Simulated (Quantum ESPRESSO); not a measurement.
## TiO2 (Anatase): band edges, effective masses and transport

Wanted: the gap, valleys, effective masses and constant-relaxation-time transport of TiO2 (Anatase).

Program: Quantum ESPRESSO 7.5. Level of theory: DFT PBEsol, scalar-relativistic, plane waves, GBRV ultrasoft pseudopotentials. Results are calculated unless marked as measured.

Experimental background.

For TiO2, anatase (single crystal, quoted from earlier work), “Preparation of hydrogen, fluorine and chlorine doped and co-doped titanium dioxide photocatalysts: a theoretical and experimental approach” (2021, pmc:7952686) quotes earlier work: lattice constant a (a = b, tetragonal cell) 3.782 Å [literature value quoted in the paper's theory part]; lattice constant c (c, tetragonal cell) 9.502 Å [literature value quoted in the paper's theory part].

“Olive Leaves as Biotemplates for Enhanced Solar-Light Harvesting by a Titania-Based Solid” (2020, pmc:7353264) reports for TiO2, anatase, by diffuse reflectance UV-Vis (commercial anatase powder, 20 nm crystallites): band gap (optical gap from modified Kubelka-Munk plot, exponent 1/2 (indirect)) 3.22 eV [commercial anatase powder, 20 nm crystallites; Tauc-type extrapolated optical gap …].

## 1. Set-up

The structure is tetragonal, space group I4_1/amd (No. 141). The conventional cell has a = 3.784 Å, b = 3.784 Å, c = 9.515 Å, α = 90.00°, β = 90.00°, γ = 90.00°. Ti has 6 O at 1.93 to 1.98 Å nearest. Nearest to O lie 3 Ti at 1.93 to 1.98 Å. Farther neighbours and most contacts between anions are not listed.

## 2. A first look on a coarse mesh

A coarse mesh with broad smearing shows cheaply whether there is a gap and how far the cell is from rest. The later settings follow from it.

The input, probe.in:

```
&CONTROL
  calculation = 'scf'
  prefix      = 'x'
  outdir      = './tmp'
  pseudo_dir  = './pseudo'
  tprnfor     = .true.
  tstress     = .true.
  verbosity   = 'high'
/
&SYSTEM
  ibrav       = 0
  nat         = 6
  ntyp        = 2
  ecutwfc     = 45.0
  ecutrho     = 270.0
  occupations = 'smearing'
  smearing    = 'gaussian'
  degauss     = 0.01
/
&ELECTRONS
  conv_thr         = 1.0d-07
  mixing_beta      = 0.7
  electron_maxstep = 100
/
ATOMIC_SPECIES
 Ti     47.8670  Ti.upf
 O      15.9990  O.upf
CELL_PARAMETERS angstrom
    -1.892100000    1.892100000    4.757300000
     1.892100000   -1.892100000    4.757300000
     1.892100000    1.892100000   -4.757300000
ATOMIC_POSITIONS crystal
 Ti     0.000000000   0.000000000   0.000000000
 Ti     0.750000000   0.250000000   0.500000000
 O      0.208100000   0.208100000   0.000000000
 O      0.958100000   0.458100000   0.500000000
 O      0.541900000   0.041900000   0.500000000
 O      0.791900000   0.791900000   0.000000000
K_POINTS automatic
 6 6 6 0 0 0
```

Launch:

```console
OMP_NUM_THREADS=1 mpirun -n 4 pw.x -nk 4 -in probe.in > probe.out
```

Output:

```text
Program PWSCF v.7.5

     This program is part of the open-source Quantum ESPRESSO suite
     for quantum simulation of materials; please cite
         "P. Giannozzi et al., J. Phys.:Condens. Matter 21 395502 (2009);
         "P. Giannozzi et al., J. Phys.:Condens. Matter 29 465901 (2017);
         "P. Giannozzi et al., J. Chem. Phys. 152 154105 (2020);
     in publications or presentations arising from this work. More details at

     Message from routine setup:
     using ibrav=0 with symmetry is DISCOURAGED, use correct ibrav instead

     G-vector sticks info
     --------------------
     sticks:   dense  smooth     PW     G-vecs:    dense   smooth      PW
     Sum        1945    1295    463                34343    18763    3975

     Using Slab Decomposition

     bravais-lattice index     =            0
     lattice parameter (alat)  =      10.3145  a.u.
     unit-cell volume          =     459.7326 (a.u.)^3
     number of atoms/cell      =            6
     number of atomic types    =            2
     number of electrons       =        48.00
     number of Kohn-Sham states=           29
     kinetic-energy cutoff     =      45.0000  Ry
     charge density cutoff     =     270.0000  Ry
     scf convergence threshold =      1.0E-07
     mixing beta               =       0.7000
     number of iterations used =            8  plain     mixing
     Exchange-correlation= SLA  PW   PSX  PSC
                           (   1   4  10   8   0   0   0)

     celldm(1)=  10.314510  celldm(2)=   0.000000  celldm(3)=   0.000000
     celldm(4)=   0.000000  celldm(5)=   0.000000  celldm(6)=   0.000000

     crystal axes: (cart. coord. in units of alat)
               a(1) = (  -0.346653   0.346653   0.871587 )
               a(2) = (   0.346653  -0.346653   0.871587 )
               a(3) = (   0.346653   0.346653  -0.871587 )

     reciprocal axes: (cart. coord. in units 2 pi/alat)
               b(1) = (  0.000000  1.442367  0.573666 )
               b(2) = (  1.442367  0.000000  0.573666 )
               b(3) = (  1.442367  1.442367  0.000000 )

     PseudoPot. # 1 for Ti read from file:
     ./pseudo/Ti.upf
     Pseudo is Ultrasoft + core correction, Zval = 12.0
     Using radial grid of  851 points,  6 beta functions with:
                l(1) =   0
                l(2) =   0
                l(3) =   1
                l(4) =   1
                l(5) =   2
                l(6) =   2
     Q(r) pseudized with  6 coefficients,  rinner =    1.000   1.000   1.000
                                                       1.000   1.000

     PseudoPot. # 2 for O  read from file:
     ./pseudo/O.upf
     Pseudo is Ultrasoft + core correction, Zval =  6.0
     Using radial grid of  737 points,  5 beta functions with:
                l(1) =   0
                l(2) =   0
                l(3) =   1
                l(4) =   1
                l(5) =   2
     Q(r) pseudized with  8 coefficients,  rinner =    0.900   0.900   0.900
                                                       0.900   0.900

     atomic species   valence    mass     pseudopotential
     Ti               12.00    47.86700     Ti( 1.00)
     O                 6.00    15.99900     O ( 1.00)

     16 Sym. Ops., with inversion, found ( 8 have fractional translation)

                                    s                        frac. trans.

      isym =  1     identity

 cryst.   s( 1) = (     1          0          0      )
                  (     0          1          0      )
                  (     0          0          1      )

 cart.    s( 1) = (  1.0000000  0.0000000  0.0000000 )
                  (  0.0000000  1.0000000 -0.0000000 )
                  (  0.0000000  0.0000000  1.0000000 )

      isym =  2     180 deg rotation - cart. axis [0,0,1]

 cryst.   s( 2) = (     0          1          0      )
                  (     1          0          0      )
                  (    -1         -1         -1      )

 cart.    s( 2) = ( -1.0000000 -0.0000000  0.0000000 )
                  ( -0.0000000 -1.0000000 -0.0000000 )
                  ( -0.0000000 -0.0000000  1.0000000 )

      isym =  3     180 deg rotation - cart. axis [0,1,0]

 cryst.   s( 3) = (     0          0          1      )    f =(  0.2500000 )
                  (    -1         -1         -1      )       ( -0.2500000 )
                  (     1          0          0      )       (  0.5000000 )

 cart.    s( 3) = ( -1.0000000  0.0000000 -0.0000000 )    f =( -0.0000000 )
                  ( -0.0000000  1.0000000  0.0000000 )       (  0.3466525 )
                  ( -0.0000000  0.0000000 -1.0000000 )       ( -0.4357936 )

      isym =  4     180 deg rotation - cart. axis [1,0,0]

 cryst.   s( 4) = (    -1         -1         -1      )    f =(  0.2500000 )
                  (     0          0          1      )       ( -0.2500000 )
                  (     0          1          0      )       ( -0.5000000 )

 cart.    s( 4) = (  1.0000000 -0.0000000 -0.0000000 )    f =( -0.3466525 )
                  ( -0.0000000 -1.0000000  0.0000000 )       (  0.0000000 )
                  ( -0.0000000 -0.0000000 -1.0000000 )       (  0.4357936 )

      isym =  5     180 deg rotation - cart. axis [1,1,0]

 cryst.   s( 5) = (    -1          0          0      )
                  (     0         -1          0      )
                  (     1          1          1      )

 cart.    s( 5) = (  0.0000000  1.0000000 -0.0000000 )
                  (  1.0000000  0.0000000  0.0000000 )
                  (  0.0000000  0.0000000 -1.0000000 )

      isym =  6     180 deg rotation - cart. axis [1,-1,0]

 cryst.   s( 6) = (     0         -1          0      )
                  (    -1          0          0      )
                  (     0          0         -1      )

 cart.    s( 6) = ( -0.0000000 -1.0000000 -0.0000000 )
                  ( -1.0000000 -0.0000000  0.0000000 )
                  ( -0.0000000 -0.0000000 -1.0000000 )

      isym =  7      90 deg rotation - cart. axis [0,0,-1]

 cryst.   s( 7) = (     1          1          1      )    f =(  0.2500000 )
                  (     0          0         -1      )       ( -0.2500000 )
                  (    -1          0          0      )       (  0.5000000 )

 cart.    s( 7) = ( -0.0000000  1.0000000  0.0000000 )    f =( -0.0000000 )
                  ( -1.0000000  0.0000000 -0.0000000 )       (  0.3466525 )
                  ( -0.0000000  0.0000000  1.0000000 )       ( -0.4357936 )

      isym =  8      90 deg rotation - cart. axis [0,0,1]

 cryst.   s( 8) = (     0          0         -1      )    f =(  0.2500000 )
[...]
k =-1.2020-0.2404-0.1912 (  2357 PWs)   bands (ev):

[...]
k =-0.0000 0.7212-0.0956 (  2342 PWs)   bands (ev):

[...]
k =-1.2020-0.4808-0.0956 (  2347 PWs)   bands (ev):

[...]
k = 0.0000 0.4808 0.0000 (  2347 PWs)   bands (ev):

[...]
occupation numbers
[...]
k = 0.2404 0.7212 0.0000 (  2351 PWs)   bands (ev):

[...]
occupation numbers
[...]
k =-0.9616-0.4808 0.0000 (  2338 PWs)   bands (ev):

[...]
occupation numbers
[...]
k =-0.0000-0.0000 0.3824 (  2351 PWs)   bands (ev):

[...]
occupation numbers
[...]
k =-1.4424-0.2404-0.0956 (  2355 PWs)   bands (ev):

[...]
9.8313  10.1883  10.7490  10.7943  10.9691

     occupation numbers
[...]
0.0000   0.0000   0.0000   0.0000   0.0000

          k =-0.0000 0.9616-0.0000 (  2348 PWs)   bands (ev):

[...]
10.2089  10.6226  10.7467  10.8024  11.1756

     occupation numbers
[...]
0.0000   0.0000   0.0000   0.0000   0.0000

          k =-1.2020-0.2404-0.0000 (  2366 PWs)   bands (ev):

[...]
10.1625  10.1625  10.7718  10.7718  10.9954

     occupation numbers
[...]
1.0000   1.0000   1.0000   1.0000   1.0000   1.0000   1.0000   1.0000
     1.0000   1.0000   1.0000   1.0000   1.0000   1.0000   1.0000   1.0000
     0.0000   0.0000   0.0000   0.0000   0.0000

          k =-1.4424-1.4424-0.5737 (  2348 PWs)   bands (ev):

   -48.8415 -48.8415 -25.2764 -25.2764 -25.2571 -25.2571 -25.1324 -25.1324
    -9.7485  -9.7485  -9.0930  -9.0930   3.4367   3.4367   3.4892   3.4892
     5.1220   5.1220   5.8467   5.8467   5.9396   5.9396   7.0892   7.0892
     9.6586   9.6586  10.9887  10.9888  11.4686

     occupation numbers
     1.0000   1.0000   1.0000   1.0000   1.0000   1.0000   1.0000   1.0000
     1.0000   1.0000   1.0000   1.0000   1.0000   1.0000   1.0000   1.0000
     1.0000   1.0000   1.0000   1.0000   1.0000   1.0000   1.0000   1.0000
     0.0000   0.0000   0.0000   0.0000   0.0000

     the Fermi energy is     8.5144 ev

!    total energy              =    -367.99649257 Ry
     estimated scf accuracy    <          1.7E-09 Ry
     smearing contrib. (-TS)   =      -0.00000000 Ry
     internal energy E=F+TS    =    -367.99649257 Ry

     The total energy is F=E-TS. E is the sum of the following terms:
     one-electron contribution =    -160.37659428 Ry
     hartree contribution      =     101.07956411 Ry
     xc contribution           =     -64.52259306 Ry
     ewald contribution        =    -244.17686934 Ry

     convergence has been achieved in  12 iterations

     negative rho (up, down):  2.051E-03 0.000E+00

     Forces acting on atoms (cartesian axes, Ry/au):

     atom    1 type  1   force =     0.00000000    0.00000000    0.00000000
     atom    2 type  1   force =     0.00000000    0.00000000    0.00000000
     atom    3 type  2   force =     0.00000000    0.00000000    0.00006002
     atom    4 type  2   force =    -0.00000000    0.00000000    0.00006002
     atom    5 type  2   force =    -0.00000000   -0.00000000   -0.00006002
     atom    6 type  2   force =     0.00000000    0.00000000   -0.00006002
     The non-local contrib.  to forces
     atom    1 type  1   force =    -0.00000000    0.00000000    0.00000000
     atom    2 type  1   force =     0.00000000    0.00000000    0.00000000
     atom    3 type  2   force =     0.00000000    0.00000000   -0.30162301
     atom    4 type  2   force =     0.00000000   -0.00000000   -0.30162301
     atom    5 type  2   force =    -0.00000000   -0.00000000    0.30162301
     atom    6 type  2   force =    -0.00000000   -0.00000000    0.30162301
     The ionic contribution  to forces
     atom    1 type  1   force =     0.00000000   -0.00000000    0.00000000
     atom    2 type  1   force =     0.00000000    0.00000000   -0.00000000
     atom    3 type  2   force =     0.00000000   -0.00000000    4.28334039
     atom    4 type  2   force =    -0.00000000    0.00000000    4.28334039
[...]
The local contribution  to forces
[...]
The core correction contribution to forces
[...]
The Hubbard contrib.    to forces
[...]
atom    5 type  2   force =     0.00000000    0.00000000    0.00000000
     atom    6 type  2   force =     0.00000000    0.00000000    0.00000000
     The SCF correction term to forces
     atom    1 type  1   force =    -0.00000000    0.00000000    0.00000000
     atom    2 type  1   force =     0.00000000   -0.00000000    0.00000000
     atom    3 type  2   force =     0.00000000   -0.00000000    0.00000255
     atom    4 type  2   force =    -0.00000000    0.00000000    0.00000255
     atom    5 type  2   force =    -0.00000000    0.00000000   -0.00000255
     atom    6 type  2   force =     0.00000000   -0.00000000   -0.00000255

     Total force =     0.000120     Total SCF correction =     0.000005

     Computing stress (Cartesian axis) and pressure

     negative rho (up, down):  2.051E-03 0.000E+00
          total   stress  (Ry/bohr**3)                   (kbar)     P=       -7.39
  -0.00006991   0.00000000  -0.00000000          -10.28        0.00       -0.00
  -0.00000000  -0.00006991  -0.00000000           -0.00      -10.28       -0.00
  -0.00000000  -0.00000000  -0.00001086           -0.00       -0.00       -1.60

     kinetic stress (kbar)  23292.76     -0.00     -0.00
                                0.00  23292.76     -0.00
                               -0.00      0.00  23250.68

     local   stress (kbar)  -2380.53      0.00     -0.00
                                0.00  -2380.53     -0.00
                               -0.00     -0.00 -18025.01

     nonloc. stress (kbar)   5868.32     -0.00     -0.00
                               -0.00   5868.32     -0.00
                               -0.00     -0.00   5853.19

     hartree stress (kbar)   8715.31     -0.00     -0.00
                               -0.00   8715.31     -0.00
                               -0.00     -0.00  14912.78

     exc-cor stress (kbar)  -3607.08     -0.00     -0.00
                               -0.00  -3607.08     -0.00
                               -0.00     -0.00  -3605.33

     corecor stress (kbar)  -2684.80     -0.00     -0.00
                               -0.00  -2684.80     -0.00
                               -0.00     -0.00  -2684.80

     ewald   stress (kbar) -29214.26     -0.00     -0.00
                               -0.00 -29214.26     -0.00
                               -0.00     -0.00 -19703.11

     hubbard stress (kbar)      0.00      0.00      0.00
                                0.00      0.00      0.00
                                0.00      0.00      0.00

     DFT-D   stress (kbar)      0.00      0.00      0.00
[...]
XDM     stress (kbar)      0.00      0.00      0.00
[...]
dft-nl  stress (kbar)      0.00      0.00      0.00
                                0.00      0.00      0.00
                                0.00      0.00      0.00

     TS-vdW  stress (kbar)      0.00      0.00      0.00
                                0.00      0.00      0.00
                                0.00      0.00      0.00

     MDB     stress (kbar)      0.00      0.00      0.00
                                0.00      0.00      0.00
                                0.00      0.00      0.00

     3D-RISM stress (kbar)      0.00      0.00      0.00
                                0.00      0.00      0.00
                                0.00      0.00      0.00

     Writing all to output data dir ./tmp/x.save/ :
     XML data file, charge density, pseudopotentials, collected wavefunctions

   JOB DONE.
```

Wall time 27 s (4 MPI ranks of Arm Neoverse V1, shared host); peak memory 0.1 GiB; 1.8 min of CPU time.

Numbers from this step:

| Item | Value |
| --- | --- |
| free energy | -5006.8473 eV |
| energy per atom | -834.4746 eV |
| volume per atom | 11.35 Å³ |
| pressure | -0.7387 GPa |
| gap on the ground-state mesh | 2.122 eV |

The cell starts near rest (-0.7 GPa), and the mesh shows a gap of 2.12 eV.

[end of part 1 of 7]

[Launcher and loader lines and one remark on files are left out of these logs.]

[Logs are printed without paths, hosts, clocks, repeated set-up lines and the standing remarks that a program may print on its own settings, such as how far it seeks lower states.]

[Hosts, paths, dates, database ids (printed as entryN), source tags and the programs' standing remarks are cut or masked in the printed files.]
